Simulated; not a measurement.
# Magnetic state of Li2MnO2 from several starts, part 2 of 2

Aim: find out whether Li2MnO2 carries moments, and which collinear order costs least.

Plane-wave spin-polarised DFT; first run at PBEsol with U = 4 eV on Mn d; each input names its own settings.

So far, largest site moment (μB): step 2 (order 1, typed as ferro +) 4.30; step 3 (start 2: antiferro q=(1/2,0,1/2) +−) 4.29; step 4 (run 3 (antiferro q=(0,0,1/2) +−)) 4.29; step 5 (order 4, typed as antiferro q=(1/2,0,0) +−) 4.29.

## (6) Run 5 (antiferro q=(0,1/2,1/2) +−)

Level of this step: PBEsol with U = 4 eV on Mn d; plane-wave spin-polarised DFT, collinear, PAW, self-consistent single point; PAW set soft_1.

The shells start from the occupation matrices of the lowest run so far, in the hope that the orders share one orbital state.

The cell is doubled to 10 atoms to hold this order.

This run holds the same structure in another cell (a 6.390 → 3.195 Å, b 3.195 → 6.390 Å, c 5.303 → 6.191 Å, α 90.0 → 58.9°, β 90.0 → 105.0°).

File input.yaml:

```yaml
crystal:
  lattice:
    - [3.195, 0.0, 0.0]
    - [-3.195, 5.5339023302, 0.0]
    - [-1.5975, 2.7669511651, 5.303]
  atoms:
    - { symbol: Li, position: [0.6666666667, 0.9711666666, 0.391] }
    - { symbol: Li, position: [0.6666666667, 0.4711666666, 0.391] }
    - { symbol: Li, position: [0.3333333333, 0.0288333333, 0.609] }
    - { symbol: Li, position: [0.3333333333, 0.5288333333, 0.609] }
    - { symbol: Mn, position: [0.0, 0.0, 0.0], spin: 4.5 }
    - { symbol: Mn, position: [0.0, 0.5, 0.0], spin: -4.5 }
    - { symbol: O, position: [0.3333333333, 0.2088333333, 0.249] }
    - { symbol: O, position: [0.3333333333, 0.7088333333, 0.249] }
    - { symbol: O, position: [0.6666666667, 0.7911666666, 0.751] }
    - { symbol: O, position: [0.6666666667, 0.2911666666, 0.751] }
magnetization:
  spin_polarized: true
kpoints:
  mp_grid: { grid: [10, 10, 10] }
hamiltonian:
  xc: pbesol
  hubbard:
    occupation_matrices:
      a2_more:
        matrix:
          - [0.9975, -0.0004, -0.0003, 0.0002, 0.0004]
          - [-0.0004, 0.9963, 0.0002, -0.0002, -0.0003]
          - [-0.0003, 0.0002, 0.996, 0.0, -0.0002]
          - [0.0002, -0.0002, 0.0, 0.9965, 0.0002]
          - [0.0004, -0.0003, -0.0002, 0.0002, 0.9968]
      a2_less:
        matrix:
          - [0.0315, 0.0011, 0.0006, 0.0, 0.0001]
          - [0.0011, 0.0727, -0.0012, 0.0003, 0.0276]
          - [0.0006, -0.0012, 0.0741, 0.0272, 0.0003]
          - [0.0, 0.0003, 0.0272, 0.0501, 0.0]
          - [0.0001, 0.0276, 0.0003, 0.0, 0.0501]
    sites:
      - { site: 4, l: d, u_eff: 4.0, starting_ns: [{ spin: up, occupation_matrix: a2_more }, { spin: down, occupation_matrix: a2_less }] }
      - { site: 5, l: d, u_eff: 4.0, starting_ns: [{ spin: up, occupation_matrix: a2_less }, { spin: down, occupation_matrix: a2_more }] }
    projectors: ortho-atomic
  pseudopotentials: { kind: paw, paw: { folder: soft_1 }, xc_functional: pbe }
scf:
  occupations: { method: fermi_dirac, width: 0.05 }
  lower_state_search: "off"
checkpoint:
  write: ground.run
  compress: false
  write_wavefunctions: false
  write_every: 100000
```

Run with:

```console
dft run input.yaml --threads 4 --pin off --max-ram 8192MiB --backend cpu --events-out ev --progress --plain --runs-dir out
```

Numbers of over 12 decimals in the logs are rounded to 6 here.

Log:

```text
[...]
Crystal: 10 atoms, lattice volume = 93.761 Å³
Basis set: ecut = 420 eV, 1833 PW (Γ)
Bands: 48, of which v1, the nominal top of the filled ones, is band 33 counted from 1 (32 counted from 0)
Symmetry: 2 space group operations
k-points: 504 of 1000
[...]
Starting moments: Σ|m| = 9 μB on 2 of 10 sites
[...]
Free energy (F): -10796.957748 eV
[...]
Internal energy: -10796.957748 eV  (E = F + TS)
E sigma→0 (E₀):  -10796.957748 eV
Fermi energy:    8.881769 eV
[...]
--- Specified on-site occupations, and those of the state reported ---
  electrons in the specified blocks: 10.5232 specified, 10.5239 found
[...]
Occupation matrices written to <dir>
[key lines of the parts left out:]
SCF converged after 12 iterations
Magnetization: 0.0000 μB (33.0000 up, 33.0000 down)
```

Elapsed: 80 s, on 4 threads of Arm Neoverse V1, shared host; peak memory 3.4 GiB.

The run ends antiferromagnetic, with moments up to 4.29 μB, 4.60 meV an atom below the first run in free energy.

## (7) Order 6, typed as antiferro q=(1/2,0,1/2) +−

The same order again, its shells started from the orbital state of the lowest run.

File input.yaml:

```yaml
crystal:
  lattice:
    - [6.39, 0.0, 0.0]
    - [-1.5975, 2.7669511651, 0.0]
    - [3.195, 0.0, 5.303]
  atoms:
    - { symbol: Li, position: [0.1378333333, 0.3333333333, 0.391] }
    - { symbol: Li, position: [0.6378333333, 0.3333333333, 0.391] }
    - { symbol: Li, position: [0.8621666666, 0.6666666667, 0.609] }
    - { symbol: Li, position: [0.3621666666, 0.6666666667, 0.609] }
    - { symbol: Mn, position: [0.0, 0.0, 0.0], spin: 4.5 }
    - { symbol: Mn, position: [0.5, 0.0, 0.0], spin: -4.5 }
    - { symbol: O, position: [0.0421666666, 0.6666666667, 0.249] }
    - { symbol: O, position: [0.5421666666, 0.6666666667, 0.249] }
    - { symbol: O, position: [0.9578333334, 0.3333333333, 0.751] }
    - { symbol: O, position: [0.4578333333, 0.3333333333, 0.751] }
magnetization:
  spin_polarized: true
kpoints:
  mp_grid: { grid: [10, 10, 10] }
hamiltonian:
  xc: pbesol
  hubbard:
    occupation_matrices:
      a2_more:
        matrix:
          - [0.9975, 0.0, 0.0005, -0.0005, 0.0]
          - [0.0, 0.9959, 0.0, 0.0, 0.0001]
          - [0.0005, 0.0, 0.9965, -0.0004, 0.0]
          - [-0.0005, 0.0, -0.0004, 0.9969, 0.0]
          - [0.0, 0.0001, 0.0, 0.0, 0.9964]
      a2_less:
        matrix:
          - [0.0315, 0.0, -0.0012, -0.0001, 0.0]
          - [0.0, 0.0748, 0.0, 0.0, 0.027]
          - [-0.0012, 0.0, 0.0721, 0.0277, 0.0]
          - [-0.0001, 0.0, 0.0277, 0.0501, 0.0]
          - [0.0, 0.027, 0.0, 0.0, 0.0501]
    sites:
      - { site: 4, l: d, u_eff: 4.0, starting_ns: [{ spin: up, occupation_matrix: a2_more }, { spin: down, occupation_matrix: a2_less }] }
      - { site: 5, l: d, u_eff: 4.0, starting_ns: [{ spin: up, occupation_matrix: a2_less }, { spin: down, occupation_matrix: a2_more }] }
    projectors: ortho-atomic
  pseudopotentials: { kind: paw, paw: { folder: soft_1 }, xc_functional: pbe }
scf:
  occupations: { method: fermi_dirac, width: 0.05 }
  lower_state_search: "off"
checkpoint:
  write: ground.run
  compress: false
  write_wavefunctions: false
  write_every: 100000
```

Log:

```text
[...]
Crystal: 10 atoms, lattice volume = 93.761 Å³
Basis set: ecut = 420 eV, 1833 PW (Γ)
Bands: 48, of which v1, the nominal top of the filled ones, is band 33 counted from 1 (32 counted from 0)
Symmetry: 2 space group operations
k-points: 504 of 1000
[...]
Starting moments: Σ|m| = 9 μB on 2 of 10 sites
[...]
Free energy (F): -10796.957748 eV
[...]
Internal energy: -10796.957748 eV  (E = F + TS)
E sigma→0 (E₀):  -10796.957748 eV
Fermi energy:    8.881769 eV
[...]
--- Specified on-site occupations, and those of the state reported ---
  electrons in the specified blocks: 10.5236 specified, 10.5239 found
[...]
Occupation matrices written to <dir>
[key lines of the parts left out:]
SCF converged after 12 iterations
Magnetization: 0.0000 μB (33.0000 up, 33.0000 down)
```

Run time: 83 s. Hardware: 4 threads; peak memory 3.4 GiB; 5.5 min of CPU time.

The run ends antiferromagnetic, with moments up to 4.29 μB, 4.60 meV an atom below the first run in free energy.

It ends on the same state as the earlier run of this order.

## (8) Order 7, typed as antiferro q=(1/2,0,0) +−

The same order again, its shells started from the orbital state of the lowest run.

input.yaml, the sections that differ from step 7:

```yaml
crystal:
  lattice:
    - [6.39, 0.0, 0.0]
    - [-1.5975, 2.7669511651, 0.0]
    - [0.0, 0.0, 5.303]
  atoms:
    - { symbol: Li, position: [0.3333333334, 0.3333333333, 0.391] }
    - { symbol: Li, position: [0.8333333333, 0.3333333333, 0.391] }
    - { symbol: Li, position: [0.1666666666, 0.6666666667, 0.609] }
    - { symbol: Li, position: [0.6666666666, 0.6666666667, 0.609] }
    - { symbol: Mn, position: [0.0, 0.0, 0.0], spin: 4.5 }
    - { symbol: Mn, position: [0.5, 0.0, 0.0], spin: -4.5 }
    - { symbol: O, position: [0.1666666666, 0.6666666667, 0.249] }
    - { symbol: O, position: [0.6666666666, 0.6666666667, 0.249] }
    - { symbol: O, position: [0.3333333334, 0.3333333333, 0.751] }
    - { symbol: O, position: [0.8333333333, 0.3333333333, 0.751] }
kpoints:
  mp_grid: { grid: [5, 10, 6] }
# magnetization, hamiltonian, scf, checkpoint: as in step 7
```

Log:

```text
[...]
Crystal: 10 atoms, lattice volume = 93.761 Å³
Basis set: ecut = 420 eV, 1841 PW (Γ)
Bands: 48, of which v1, the nominal top of the filled ones, is band 33 counted from 1 (32 counted from 0)
Symmetry: 2 space group operations
k-points: 152 of 300
[...]
Starting moments: Σ|m| = 9 μB on 2 of 10 sites
[...]
Free energy (F): -10796.957394 eV
[...]
Internal energy: -10796.957394 eV  (E = F + TS)
E sigma→0 (E₀):  -10796.957394 eV
Fermi energy:    8.853588 eV
[...]
--- Specified on-site occupations, and those of the state reported ---
  electrons in the specified blocks: 10.5236 specified, 10.5240 found
[...]
Occupation matrices written to <dir>
[key lines of the parts left out:]
SCF converged after 12 iterations
Magnetization: 0.0000 μB (33.0000 up, 33.0000 down)
```

The job ended after 25 s (4 threads; peak memory 1.3 GiB).

The run ends antiferromagnetic, with moments up to 4.29 μB, 4.56 meV an atom below the first run in free energy.

It ends on the same state as the earlier run of this order.

## (9) Order 8, typed as antiferro q=(0,0,1/2) +−

The same order again, its shells started from the orbital state of the lowest run.

input.yaml, the sections that differ from step 8:

```yaml
crystal:
  lattice:
    - [3.195, 0.0, 0.0]
    - [-1.5975, 2.7669511651, 0.0]
    - [0.0, 0.0, 10.606]
  atoms:
    - { symbol: Li, position: [0.6666666667, 0.3333333333, 0.1955] }
    - { symbol: Li, position: [0.6666666667, 0.3333333333, 0.6955] }
    - { symbol: Li, position: [0.3333333333, 0.6666666667, 0.3045] }
    - { symbol: Li, position: [0.3333333333, 0.6666666667, 0.8045] }
    - { symbol: Mn, position: [0.0, 0.0, 0.0], spin: 4.5 }
    - { symbol: Mn, position: [0.0, 0.0, 0.5], spin: -4.5 }
    - { symbol: O, position: [0.3333333333, 0.6666666667, 0.1245] }
    - { symbol: O, position: [0.3333333333, 0.6666666667, 0.6245] }
    - { symbol: O, position: [0.6666666667, 0.3333333333, 0.3755] }
    - { symbol: O, position: [0.6666666667, 0.3333333333, 0.8755] }
kpoints:
  mp_grid: { grid: [10, 10, 3] }
# magnetization, hamiltonian, scf, checkpoint: as in step 8
```

Log:

```text
[...]
Crystal: 10 atoms, lattice volume = 93.761 Å³
Basis set: ecut = 420 eV, 1847 PW (Γ)
Bands: 48, of which v1, the nominal top of the filled ones, is band 33 counted from 1 (32 counted from 0)
Symmetry: 4 space group operations
k-points: 86 of 300
[...]
Starting moments: Σ|m| = 9 μB on 2 of 10 sites
[...]
Free energy (F): -10796.913873 eV
[...]
Internal energy: -10796.913873 eV  (E = F + TS)
E sigma→0 (E₀):  -10796.913873 eV
Fermi energy:    8.839119 eV
[...]
--- Specified on-site occupations, and those of the state reported ---
  electrons in the specified blocks: 10.5236 specified, 10.5267 found
[...]
Occupation matrices written to <dir>
[key lines of the parts left out:]
SCF converged after 11 iterations
Magnetization: 0.0000 μB (33.0000 up, 33.0000 down)
```

Elapsed: 7 s, on 4 threads; peak memory 0.85 GiB; 27 s of CPU time.

The run ends antiferromagnetic, with moments up to 4.29 μB, 0.208 meV an atom below the first run in free energy.

It ends on the same state as the earlier run of this order.

## (10) Start 9: ferro +

The same order again, its shells started from the orbital state of the lowest run.

File input.yaml:

```yaml
crystal:
  lattice:
    - [3.195, 0.0, 0.0]
    - [-1.5975, 2.7669511651, 0.0]
    - [0.0, 0.0, 5.303]
  atoms:
    - { symbol: Li, position: [0.6666666667, 0.3333333333, 0.391] }
    - { symbol: Li, position: [0.3333333333, 0.6666666667, 0.609] }
    - { symbol: Mn, position: [0.0, 0.0, 0.0], spin: 4.5 }
    - { symbol: O, position: [0.3333333333, 0.6666666667, 0.249] }
    - { symbol: O, position: [0.6666666667, 0.3333333333, 0.751] }
magnetization:
  spin_polarized: true
kpoints:
  mp_grid: { grid: [10, 10, 6] }
hamiltonian:
  xc: pbesol
  hubbard:
    occupation_matrices:
      a2_more:
        matrix:
          - [0.9975, 0.0, 0.0005, -0.0005, 0.0]
          - [0.0, 0.9959, 0.0, 0.0, 0.0001]
          - [0.0005, 0.0, 0.9965, -0.0004, 0.0]
          - [-0.0005, 0.0, -0.0004, 0.9969, 0.0]
          - [0.0, 0.0001, 0.0, 0.0, 0.9964]
      a2_less:
        matrix:
          - [0.0315, 0.0, -0.0012, -0.0001, 0.0]
          - [0.0, 0.0748, 0.0, 0.0, 0.027]
          - [-0.0012, 0.0, 0.0721, 0.0277, 0.0]
          - [-0.0001, 0.0, 0.0277, 0.0501, 0.0]
          - [0.0, 0.027, 0.0, 0.0, 0.0501]
    sites:
      - { site: 2, l: d, u_eff: 4.0, starting_ns: [{ spin: up, occupation_matrix: a2_more }, { spin: down, occupation_matrix: a2_less }] }
    projectors: ortho-atomic
  pseudopotentials: { kind: paw, paw: { folder: soft_1 }, xc_functional: pbe }
scf:
  occupations: { method: fermi_dirac, width: 0.05 }
  lower_state_search: "off"
checkpoint:
  write: ground.run
  compress: false
  write_wavefunctions: false
  write_every: 100000
```

Log:

```text
[...]
Crystal: 5 atoms, lattice volume = 46.881 Å³
Basis set: ecut = 420 eV, 917 PW (Γ)
Bands: 24, of which v1, the nominal top of the filled ones, is band 17 counted from 1 (16 counted from 0)
Symmetry: 4 space group operations
k-points: 172 of 600
[...]
Starting moments: Σ|m| = 4.5 μB on 1 of 5 sites
[...]
Free energy (F): -5398.455895 eV
[...]
Internal energy: -5398.455895 eV  (E = F + TS)
E sigma→0 (E₀):  -5398.455895 eV
Fermi energy:    8.748145 eV
[...]
--- Specified on-site occupations, and those of the state reported ---
  electrons in the specified blocks: 5.2618 specified, 5.2629 found
[...]
Occupation matrices written to <dir>
[key lines of the parts left out:]
SCF converged after 11 iterations
Magnetization: 5.0000 μB (19.0000 up, 14.0000 down)
```

Elapsed: 5.8 s, on 4 threads; peak memory 0.58 GiB.

The run ends ferromagnetic, with moments up to 4.30 μB.

It ends on the same state as the earlier run of this order.

## (11) The states side by side

Lowest of the starts tried; no proof of the ground state. Ranking, by row:

```
               typed order        final state  order kept  energy over the lowest (meV an atom)  energy (meV a magnetic atom)  largest moment (μB)  net moment (μB a cell)  atoms
antiferro q=(0,1/2,1/2) +-  antiferromagnetic         yes                                     0                             0                4.289                       0     10
antiferro q=(1/2,0,1/2) +-  antiferromagnetic         yes                                     0                             0                4.289                       0     10
  antiferro q=(1/2,0,0) +-  antiferromagnetic         yes                                 0.035                         0.177                4.289                       0     10
  antiferro q=(0,0,1/2) +-  antiferromagnetic         yes                                 4.388                         21.94                4.295                       0     10
                   ferro +      ferromagnetic         yes                                 4.596                         22.98                4.295                       5      5
```

## (12) Summary of results

| Property | Result |
| --- | --- |
| lowest state found | antiferromagnetic (typed antiferro q=(0,1/2,1/2) +−) |
| largest site moment in that state | 4.29 μB |
| net moment a cell in that state | 0 μB |
| next state | antiferromagnetic, 0.177 meV a magnetic atom higher |

In words: Of the runs that finished, the antiferromagnetic state from the start «antiferro q=(0,1/2,1/2) +−» lies lowest, with moments up to 4.29 μB, 0.18 meV a magnetic atom below the next, another antiferromagnetic state. The two lowest states lie so close that the mesh, the functional or spin–orbit coupling could swap them. The moments on Mn change by no more than 1 % between the orders, so they keep their size.

To bear in mind: The k meshes of the cells are not all equivalent, which blurs small differences. Only the starts of this study were tried; further patterns, canted and longer-period orders are not in the ranking. The cell is a database entry; whether it is the phase that this substance takes at low temperature was not checked, so the results belong to this structure alone. The program's own search for lower states was off in the run that this rests on.

[Logs and program files are shortened in this print: banners, set-up blocks, solver, clock and traceback lines can be left out without a mark of their own.]

[Logs are printed without paths, hosts, clocks, repeated set-up lines and the standing remarks that a program may print on its own settings, such as how far it seeks lower states.]

[Hosts, paths, dates, database ids (printed as entryN), source tags and the programs' standing remarks are cut or masked in the printed files.]

[Where a cell is said to come from a database of computed structures, the database is the Materials Project.]
